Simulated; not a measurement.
# V_N (−1) in a 54-atom cell of AlN (F-43m)

One charge state (−1) of a vacancy in AlN (F-43m), run in a cell of 54 host atoms with 1 N taken out.

Method: plane-wave PAW DFT, r2SCAN; relaxation and single points of a defect supercell at fixed charge in a uniform background.

### 1. Set-up

The cell holds 53 atoms: 27 Al and 26 N. Its edges and angles: a = 8.991 Å, b = 8.991 Å, c = 8.991 Å, α = 60.0°, β = 60.0°, γ = 60.0°. It derives from AlN (space group F-43m). Nearest the centre at fractional (0.417, 0.417, 0.417): Al32 at 1.84 Å, Al28 at 1.84 Å, Al27 at 1.84 Å, Al44 at 1.84 Å, N24 at 3.00 Å, N16 at 3.00 Å, N10 at 3.00 Å, N12 at 3.00 Å. The cell carries charge −1.

As a file:

```xyz
53
Lattice="0.0000 6.3576 6.3576 6.3576 0.0000 6.3576 6.3576 6.3576 0.0000" Properties=species:S:1:pos:R:3 pbc="T T T"
Al    0.0000    0.0000    0.0000
N     1.0596    1.0596    1.0596
Al    2.1192    2.1192    0.0000
N     3.1788    3.1788    1.0596
Al    4.2384    4.2384    0.0000
N     5.2980    5.2980    1.0596
Al    2.1192    0.0000    2.1192
N     3.1788    1.0596    3.1788
Al    4.2384    2.1192    2.1192
N     5.2980    3.1788    3.1788
Al    6.3576    4.2384    2.1192
N     7.4172    5.2980    3.1788
Al    4.2384    0.0000    4.2384
N     5.2980    1.0596    5.2980
Al    6.3576    2.1192    4.2384
N     7.4172    3.1788    5.2980
Al    8.4768    4.2384    4.2384
N     9.5363    5.2980    5.2980
Al    0.0000    2.1192    2.1192
N     1.0596    3.1788    3.1788
Al    2.1192    4.2384    2.1192
N     3.1788    5.2980    3.1788
Al    4.2384    6.3576    2.1192
N     5.2980    7.4172    3.1788
Al    2.1192    2.1192    4.2384
N     3.1788    3.1788    5.2980
Al    4.2384    4.2384    4.2384
Al    6.3576    6.3576    4.2384
N     7.4172    7.4172    5.2980
Al    4.2384    2.1192    6.3576
N     5.2980    3.1788    7.4172
Al    6.3576    4.2384    6.3576
N     7.4172    5.2980    7.4172
Al    8.4768    6.3576    6.3576
N     9.5363    7.4172    7.4172
Al    0.0000    4.2384    4.2384
N     1.0596    5.2980    5.2980
Al    2.1192    6.3576    4.2384
N     3.1788    7.4172    5.2980
Al    4.2384    8.4768    4.2384
N     5.2980    9.5363    5.2980
Al    2.1192    4.2384    6.3576
N     3.1788    5.2980    7.4172
Al    4.2384    6.3576    6.3576
N     5.2980    7.4172    7.4172
Al    6.3576    8.4768    6.3576
N     7.4172    9.5363    7.4172
Al    4.2384    4.2384    8.4768
N     5.2980    5.2980    9.5363
Al    6.3576    6.3576    8.4768
N     7.4172    7.4172    9.5363
Al    8.4768    8.4768    8.4768
N     9.5363    9.5363    9.5363
```

Known beforehand: the electronic dielectric constant, 4.64, and the static one, 8.51, computed on the host (DFPT, PBEsol, on the r2SCAN cell), and a cell off the functional's own equilibrium shifts the ionic part.

The relaxed host is scaled by −3.0 % along all axes; the dielectric constants are those of the unstrained host.

The cell's shortest repeat is 9.0 Å.

### 2. Geometry, r2SCAN

Random displacements of about 0.05 Å break the site symmetry at the start, so that the relaxation can reach a distorted minimum if there is one. Forces are taken at one point at (¼, ¼, ¼). The cell holds 1 electron more than the neutral one, with a uniform background that keeps it neutral on the whole.

qm1.relax/input.yaml reads:

```yaml
crystal:
  lattice:
    - [0.0, 2.11918806, 2.11918806]
    - [2.11918806, 0.0, 2.11918806]
    - [2.11918806, 2.11918806, 0.0]
  atoms:
    - { symbol: Al, position: [0.0, 0.0, 0.0] }
    - { symbol: "N", position: [0.25, 0.25, 0.25] }
  supercell: [3, 3, 3]
  defects: [{ vacancy: 27 }]
total_charge: -1
basis:
  ecutwfc: 500
  xc_grid: 2
hamiltonian:
  xc: r2scan
  pseudopotentials: { kind: paw, paw: { folder: soft_1 } }
kpoints:
  mp_grid: { grid: [1, 1, 1], shift: [0.25, 0.25, 0.25] }
scf:
  occupations: { method: fixed }
  max_iter: 100
output:
  forces: true
  charged_corrections: { epsilon: 4.64, static_epsilon: 8.51 }
relax:
  f_tol: 0.02
  max_steps: 80
  random_displacement: { amplitude: 0.05, seed: 7202 }
checkpoint:
  write: "../qm1.relax.run"
  compress: false
  write_wavefunctions: true
  write_every: 100000
```

Command:

```console
$ dft run input.yaml --threads 4 --pin off --max-ram 7536MiB --backend cpu --events-out ev --progress --plain --runs-dir out
```

Numbers of over 12 decimals in the logs are rounded to 6 here.

The program printed:

```text
[... repeated set-up lines and file paths are left out, and long positions are rounded to six places ...]
Engine: dft, aarch64-unknown-linux-gnu
Pseudopotentials: kind: paw
Pseudopotential: Al, paw, valence charge 3, recommended cutoff 500 eV (meta_gga), soft_1/Al.paw
Pseudopotential: N, paw, valence charge 5, recommended cutoff 500 eV (meta_gga), soft_1/N.paw
Functional definition: r2SCAN
  parameter k0 = 0.174
  parameter k1 = 0.065
  parameter a1 = 4.9479
  exchange = r2scan_x(k0 = k0, k1 = k1, a1 = a1)
  correlation = r2scan_c
Crystal: 53 atoms, lattice volume = 513.928 Å³
Basis set: ecut = 500 eV, 13107 PW (Γ), exchange–correlation on 144×144×144 points (8 copies of the dense FFT grid, shifted against one another)
Bands: 159, of which v1, the nominal top of the filled ones, is band 106 counted from 1 (105 counted from 0)
Symmetry: 1 space group operations
k-points: 1
Non-local potential: Al, projectors of the file, l = 0: 2, l = 1: 2, l = 2: 1
Non-local potential: N, projectors of the file, l = 0: 2, l = 1: 2, l = 2: 1
PAW form: soft (Blöchl's): semilocal exchange-correlation on the pseudo side does not see the compensation charge
PAW frozen core: Al, regenerated for the run's functional (the file was generated under x = pbe(κ = 0.804, μ = 0.219515), c = pbe(β = 0.066725))
PAW frozen core: N, regenerated for the run's functional (the file was generated under x = pbe(κ = 0.804, μ = 0.219515), c = pbe(β = 0.066725))
PAW one-centre angular grid: Al, 302 points (default); XC on 160 Gauss nodes
PAW one-centre angular grid: N, 302 points (default); XC on 160 Gauss nodes
Initial density: superposition of atomic densities (chi_scale 0.1, normalization cell, long waves kept (reshape's long-wave potential 0.18 eV rms))
Initial wavefunctions: pseudopotential atomic-orbital guess
Functional: x = r2scan, c = r2scan; τ floored in thin density (d = 2e-4 eV/Å³)
SCF iter   1: F=—  HF=-24685.555796 eV  |F-HF|=—  |Δ(HF+E_count)|=         —  Δρ=1.44e-1  dr2=1.25e2  dr2_τ=1.64e1  ethr=3.10e-3  ⟨swp⟩=4.0  Hψ=513  notcnv=0  defer=51
preconditioner: auto → Resta (q_TF=auto, 2.354 Å⁻¹)  ε∞=3.2  [insulator: Δε(μ)=0.436 eV  Ē_g=15.902 eV  n_scr=112 (ndim 8)  ℏωp=23.8 eV  f_vac=0.000  ε∞_Penn≈3.2]
SCF iter   2: F=—  HF=-24655.023096 eV  |F-HF|=—  |Δ(HF+E_count)|=    3.05e1  Δρ=4.89e-2  dr2=8.74e0  dr2_τ=2.62e0  ethr=3.10e-3  ⟨swp⟩=4.0  Hψ=353  notcnv=0  defer=48
SCF iter   3: F=—  HF=-24656.997024 eV  |F-HF|=—  |Δ(HF+E_count)|=    1.97e0  Δρ=2.43e-2  dr2=1.86e0  dr2_τ=1.14e-1  ethr=3.10e-3  ⟨swp⟩=3.0  Hψ=264  notcnv=0  defer=50
SCF iter   4: F=—  HF=-24657.286532 eV  |F-HF|=—  |Δ(HF+E_count)|=   2.90e-1  Δρ=3.27e-3  dr2=6.86e-2  dr2_τ=6.67e-3  ethr=8.76e-4  ⟨swp⟩=3.0  Hψ=220  notcnv=0  defer=50
SCF iter   5: F=—  HF=-24657.279746 eV  |F-HF|=—  |Δ(HF+E_count)|=   6.79e-3  Δρ=1.18e-3  dr2=7.15e-3  dr2_τ=7.78e-4  ethr=3.24e-5  ⟨swp⟩=3.0  Hψ=202  notcnv=0  defer=51
SCF iter   6: F=—  HF=-24657.280987 eV  |F-HF|=—  |Δ(HF+E_count)|=   1.24e-3  Δρ=3.05e-4  dr2=5.00e-4  dr2_τ=3.93e-5  ethr=3.37e-6  ⟨swp⟩=3.0  Hψ=261  notcnv=0  defer=51
SCF iter   7: F=—  HF=-24657.281206 eV  |F-HF|=—  |Δ(HF+E_count)|=   2.18e-4  Δρ=1.31e-4  dr2=9.29e-5  dr2_τ=1.14e-5  ethr=2.36e-7  ⟨swp⟩=2.0  Hψ=213  notcnv=0  defer=51
SCF iter   8: F=-24657.281209 eV  HF=-24657.281208 eV  |F-HF|=5.22e-7  |Δ(HF+E_count)|=   2.65e-6  Δρ=2.66e-5  dr2=3.06e-6  dr2_τ=4.35e-7  ethr=4.72e-9  ⟨swp⟩=2.0  Hψ=485  notcnv=0
SCF 1 converged in 8 iterations: F = -24657.281209 eV  dr2 = 3.06e-6
  greatest PAW one-centre occupation: 0.809 electrons in one spin orbital (limit 2), on the N atom at site 21 (counted from 0), in its partial waves of l = 0
relax step   1: F+E_penalty+E_count = -24657.28120885 eV  Δ(F+E_penalty+E_count) = +0.000e0 eV  max|allowed force component| = 2.441e0 eV/Å  Δτ_max = 0.0000 Å  (8 SCF iters, dr2 threshold 1.00e-5 eV, accepted)
[... the SCF cycles and remarks between the steps are left out from here to the last step ...]
relax step   2: F+E_penalty+E_count = -24658.86242328 eV  Δ(F+E_penalty+E_count) = -1.581e0 eV  max|allowed force component| = 1.373e0 eV/Å  Δτ_max = 0.1057 Å  (6 SCF iters, dr2 threshold 1.00e-4 eV, accepted)
relax step   3: F+E_penalty+E_count = -24659.22130964 eV  Δ(F+E_penalty+E_count) = -3.589e-1 eV  max|allowed force component| = 2.127e0 eV/Å  Δτ_max = 0.1898 Å  (6 SCF iters, dr2 threshold 1.00e-4 eV, accepted)
relax step   4: F+E_penalty+E_count = -24659.57077831 eV  Δ(F+E_penalty+E_count) = -3.495e-1 eV  max|allowed force component| = 2.780e-1 eV/Å  Δτ_max = 0.1290 Å  (5 SCF iters, dr2 threshold 1.00e-4 eV, accepted)
relax step   5: F+E_penalty+E_count = -24659.58547884 eV  Δ(F+E_penalty+E_count) = -1.470e-2 eV  max|allowed force component| = 1.042e-1 eV/Å  Δτ_max = 0.0260 Å  (5 SCF iters, dr2 threshold 4.83e-6 eV, accepted)
relax step   6: F+E_penalty+E_count = -24659.62460882 eV  Δ(F+E_penalty+E_count) = -3.913e-2 eV  max|allowed force component| = 2.821e-1 eV/Å  Δτ_max = 0.0495 Å  (7 SCF iters, dr2 threshold 6.79e-7 eV, accepted)
relax step   7: F+E_penalty+E_count = -24659.65176306 eV  Δ(F+E_penalty+E_count) = -2.715e-2 eV  max|allowed force component| = 2.084e-1 eV/Å  Δτ_max = 0.0272 Å  (5 SCF iters, dr2 threshold 1.12e-5 eV, accepted)
relax step   8: F+E_penalty+E_count = -24659.65511128 eV  Δ(F+E_penalty+E_count) = -3.348e-3 eV  max|allowed force component| = 5.181e-1 eV/Å  Δτ_max = 0.0910 Å  (6 SCF iters, dr2 threshold 2.37e-5 eV, accepted)
relax step   9: F+E_penalty+E_count = -24659.68978577 eV  Δ(F+E_penalty+E_count) = -3.467e-2 eV  max|allowed force component| = 1.751e-1 eV/Å  Δτ_max = 0.0512 Å  (5 SCF iters, dr2 threshold 1.00e-4 eV, accepted)
relax step  10: F+E_penalty+E_count = -24659.62333658 eV  Δ(F+E_penalty+E_count) = +6.645e-2 eV  max|allowed force component| = 4.108e-1 eV/Å  Δτ_max = 0.0812 Å  (7 SCF iters, dr2 threshold 3.50e-6 eV, rejected (line search))
relax step  11: F+E_penalty+E_count = -24659.70314452 eV  Δ(F+E_penalty+E_count) = -1.336e-2 eV  max|allowed force component| = 4.394e-2 eV/Å  Δτ_max = 0.0294 Å  (8 SCF iters, accepted)
relax step  12: F+E_penalty+E_count = -24659.70410378 eV  Δ(F+E_penalty+E_count) = -9.593e-4 eV  max|allowed force component| = 2.689e-2 eV/Å  Δτ_max = 0.0093 Å  (6 SCF iters, accepted)
SCF iter   1: F=—  HF=-24659.704030 eV  |F-HF|=—  |Δ(HF+E_count)|=         —  Δρ=1.44e-4  dr2=1.50e-4  dr2_τ=2.51e-4  ethr=1.05e-6  ⟨swp⟩=4.0  Hψ=315  notcnv=0  defer=51
SCF iter   2: F=—  HF=-24659.704022 eV  |F-HF|=—  |Δ(HF+E_count)|=   8.21e-6  Δρ=6.93e-5  dr2=2.56e-5  dr2_τ=9.68e-7  ethr=7.05e-8  ⟨swp⟩=3.0  Hψ=248  notcnv=0  defer=47
SCF iter   3: F=—  HF=-24659.704316 eV  |F-HF|=—  |Δ(HF+E_count)|=   2.94e-4  Δρ=2.59e-5  dr2=4.22e-6  dr2_τ=2.81e-7  ethr=1.21e-8  ⟨swp⟩=2.0  Hψ=192  notcnv=0  defer=47
SCF iter   4: F=—  HF=-24659.704316 eV  |F-HF|=—  |Δ(HF+E_count)|=   1.03e-7  Δρ=7.20e-6  dr2=2.44e-7  dr2_τ=1.48e-8  ethr=1.99e-9  ⟨swp⟩=2.0  Hψ=158  notcnv=0  defer=47
SCF iter   5: F=-24659.704316 eV  HF=-24659.704316 eV  |F-HF|=1.26e-8  |Δ(HF+E_count)|=   1.02e-7  Δρ=2.56e-6  dr2=3.61e-8  dr2_τ=5.47e-9  ethr=4.72e-11  ⟨swp⟩=4.0  Hψ=379  notcnv=0
SCF 13 converged in 5 iterations: F = -24659.704316 eV  dr2 = 3.61e-8
relax step  13: F+E_penalty+E_count = -24659.70431612 eV  Δ(F+E_penalty+E_count) = -2.123e-4 eV  max|allowed force component| = 1.540e-2 eV/Å  Δτ_max = 0.0024 Å  (5 SCF iters, accepted)
NSCF: frozen V_eff on 1 k-points
the band table was solved once a step of the walk had ended and its energy, with any forces and stress, was formed, with the checks that follow a solve (942 applications of the Hamiltonian). They found nothing against the state; [...]
iter 1 solved again at ethr=1.71e-11 eV; its pass at ethr=3.10e-3 eV (dr2=3.62e-8 eV) is discarded
SCF iter   1: F=—  HF=-24659.704316 eV  |F-HF|=—  |Δ(HF+E_count)|=         —  Δρ=2.56e-6  dr2=3.60e-8  dr2_τ=5.45e-9  ethr=1.71e-11  ⟨swp⟩=1.0  Hψ=442  notcnv=0
SCF iter   2: F=-24659.704316 eV  HF=-24659.704316 eV  |F-HF|=3.63e-9  |Δ(HF+E_count)|=  4.07e-10  Δρ=1.02e-6  dr2=5.23e-9  dr2_τ=6.79e-10  ethr=1.70e-11  ⟨swp⟩=3.0  Hψ=370  notcnv=0
SCF 14 converged in 2 iterations: F = -24659.704316 eV  dr2 = 5.23e-9
NSCF: frozen V_eff on 1 k-points
the band table was solved once a step of the walk had ended and its energy, with any forces and stress, was formed, with the checks that follow a solve (635 applications of the Hamiltonian). They found nothing against the state; [...]
SCF converged after 2 iterations
Free energy (F): -24659.704316 eV
Harris-Foulkes:  -24659.704316 eV  (|F-HF|=3.63e-9)
Internal energy: -24659.704316 eV  (E = F + TS)
E sigma→0 (E₀):  -24659.704316 eV
Fermi energy:    11.427186 eV
--- Per-component energies (eV) ---
  E_band       = 474.985519
  E_kinetic    = 4252.357494
  E_local      = -5434.468131  (includes V_loc(G=0)·N_el)
  E_nonlocal   = 1167.206003
  E_hartree    = 2068.954572
  E_xc         = -2579.054082
  E_vxc        = -3149.828811  (∫ρ·V_xc dr)
  E_paw        = -16223.672640  (= ΣΔE_a)
  E_vpaw       = -664.231793  (= ΣTr[D̂ρ^β])
  E_aug_tail   = -0.000091  (compensation charges beyond the density's cutoff)
  E_vtau       = 166.041288  (kinetic-family band-sum trace: ∫τ·v_τ [+ j·A + Jᵃ·Aᵃ] dr)
  E_ewald      = -7908.635839
  E_core_change = -2.391603  (= ΣΔE_core)
  E_smearing   = -0.000000  (= −TS)
  E_closure    = 0.000000  (closes the sum)
  E_deformation_potential = -18.630227  (in the stress; not in F)
  Σ components = -24659.704316   (vs F -24659.704316, Δ=0.00e0)
--- Forces (eV/Å), atoms counted from 1 ---
  atom   1  Al     0.00133243     0.00059733     0.00031766
  atom   2  N      0.00067584     0.00142336     0.00177910
  [... 7 atoms left out ...]
  atom  10  N     -0.00064514     0.00881764     0.00122854
  [... 11 atoms left out ...]
  atom  22  N      0.00811356    -0.00184499     0.00004473
  [... 3 atoms left out ...]
  atom  26  N     -0.00238597    -0.00420278    -0.00352035
  atom  27  Al    -0.00209602     0.00527268     0.00663920
  atom  28  Al     0.00415403    -0.00160037     0.01250778
  [... 2 atoms left out ...]
  atom  31  N      0.00061258    -0.00141020    -0.00046886
  atom  32  Al    -0.00401224     0.01533643    -0.00203584
  [... 6 atoms left out ...]
  atom  39  N      0.00138746     0.00217270     0.00375546
  [... 3 atoms left out ...]
  atom  43  N     -0.00233263     0.00110454     0.00133248
  atom  44  Al     0.01077571    -0.01104351    -0.00440033
  [... 9 atoms left out ...]
  max |Σ_I F_I| component: 2.81e-3 eV/Å
--- Charged-cell corrections in eV (Makov–Payne, q = -1.000 e, ε = 8.510) ---
  F (periodic)     = -24659.704316  (uncorrected; the corrections below are reported, never added to it)
  E_corr1          = +0.305069  (monopole, q²α_M/2εL)
  F Makov-Payne    = -24659.399247  (F + E_corr1; no measured alignment; for a localised charge, not one spread in a band: unchecked)
  no potential alignment in this run, which stands beside a crystal: run the host's input off dft write-host-input, and read the two finished runs by dft place-levels (neither reads a slab, a wire or a sheet, whose cell leaves a vacuum)
--- Band table (eV) ---
  k-point 0: bands = ["-8.5659", "-7.7439", "-7.3209", "-7.2851", [... 151 left out ...] "19.5696", "19.9353", "19.9915", "20.0529"]
--- Relaxed structure (13 steps of the walk, 12 accepted, 0 SCFs on fresh bases) ---
  F+E_penalty+E_count = -24659.70431612 eV   max|allowed force component| = 1.540e-2 eV/Å
  atoms:
    - { symbol: Al, position: [0.000537, 0.000198, -0.001729] }
    - { symbol: N, position: [0.083664, 0.083323, 0.082646] }
    [... 7 atoms left out ...]
    - { symbol: N, position: [0.077162, 0.420036, 0.413622] }
    [... 11 atoms left out ...]
    - { symbol: N, position: [0.420368, 0.076877, 0.413605] }
    [... 3 atoms left out ...]
    - { symbol: N, position: [0.414229, 0.413905, 0.092023] }
    - { symbol: Al, position: [0.326618, 0.326367, 0.352584] }
    - { symbol: Al, position: [0.332318, 0.331946, 0.646834] }
    [... 2 atoms left out ...]
    - { symbol: N, position: [0.413231, 0.752282, 0.080364] }
    - { symbol: Al, position: [0.356632, 0.654370, 0.330991] }
    [... 6 atoms left out ...]
    - { symbol: N, position: [0.744882, 0.093476, 0.414713] }
    [... 3 atoms left out ...]
    - { symbol: N, position: [0.752622, 0.412893, 0.080372] }
    - { symbol: Al, position: [0.654779, 0.356296, 0.331007] }
    [... 9 atoms left out ...]
```

The job ended after 77 s (4 threads of Arm Neoverse V2, shared host; peak memory 1.1 GiB).

Step by step:

| step | energy less that of the first step (eV) | largest force component (eV/Å) |
| --- | --- | --- |
| 1 | 0.0000 | 2.4412 |
| 2 | -1.5812 | 1.3733 |
| 3 | -1.9401 | 2.1267 |
| 4 | -2.2896 | 0.2780 |
| 5 | -2.3043 | 0.1042 |
| 6 | -2.3434 | 0.2821 |
| 7 | -2.3706 | 0.2084 |
| 8 | -2.3739 | 0.5181 |
| 9 | -2.4086 | 0.1751 |
| 10 | -2.3421 | 0.4108 |
| 11 | -2.4219 | 0.0439 |
| 12 | -2.4229 | 0.0269 |
| 13 | -2.4231 | 0.0154 |

Relaxation step 10 was tried and not accepted.

The atoms that moved most (Å, from the sites as typed, ahead of the random displacement, the mean shift of all atoms taken out):

```csv
atom,dx,dy,dz,length
Al28,-0.133,-0.133,-0.020,0.189
Al32,-0.091,0.133,0.065,0.174
Al44,0.133,-0.090,0.066,0.174
Al27,0.080,0.080,-0.091,0.145
N39,0.054,-0.045,0.027,0.076
N16,-0.045,0.054,0.027,0.076
N45,0.009,0.068,0.023,0.072
N29,-0.049,-0.049,-0.020,0.072
```

The largest force component ends at 0.0154 eV/Å, within the tolerance of 0.02 eV/Å. The energy fell by 2.42 eV, counted from the randomly displaced start.

The atoms nearest to the centre after the run:

```
atom  distance (Å)
Al28         1.694
Al32         1.752
Al44         1.754
Al27         1.799
 N16         2.926
 N29         2.927
 N39         2.929
 N26         2.942
```

(Part 1 of 2 ends here.)

[Logs are printed without paths, hosts, clocks, repeated set-up lines and the standing remarks that a program may print on its own settings, such as how far it seeks lower states.]

[Hosts, paths, dates, database ids (printed as entryN), source tags and the programs' standing remarks are cut or masked in the printed files.]

[A defect's name tells the site on which it was built; relaxed atoms can leave that site.]

[For some hosts the program warned that the k-mesh of the response run may be too coarse for force constants and the static dielectric constant; such warnings are not shown here.]
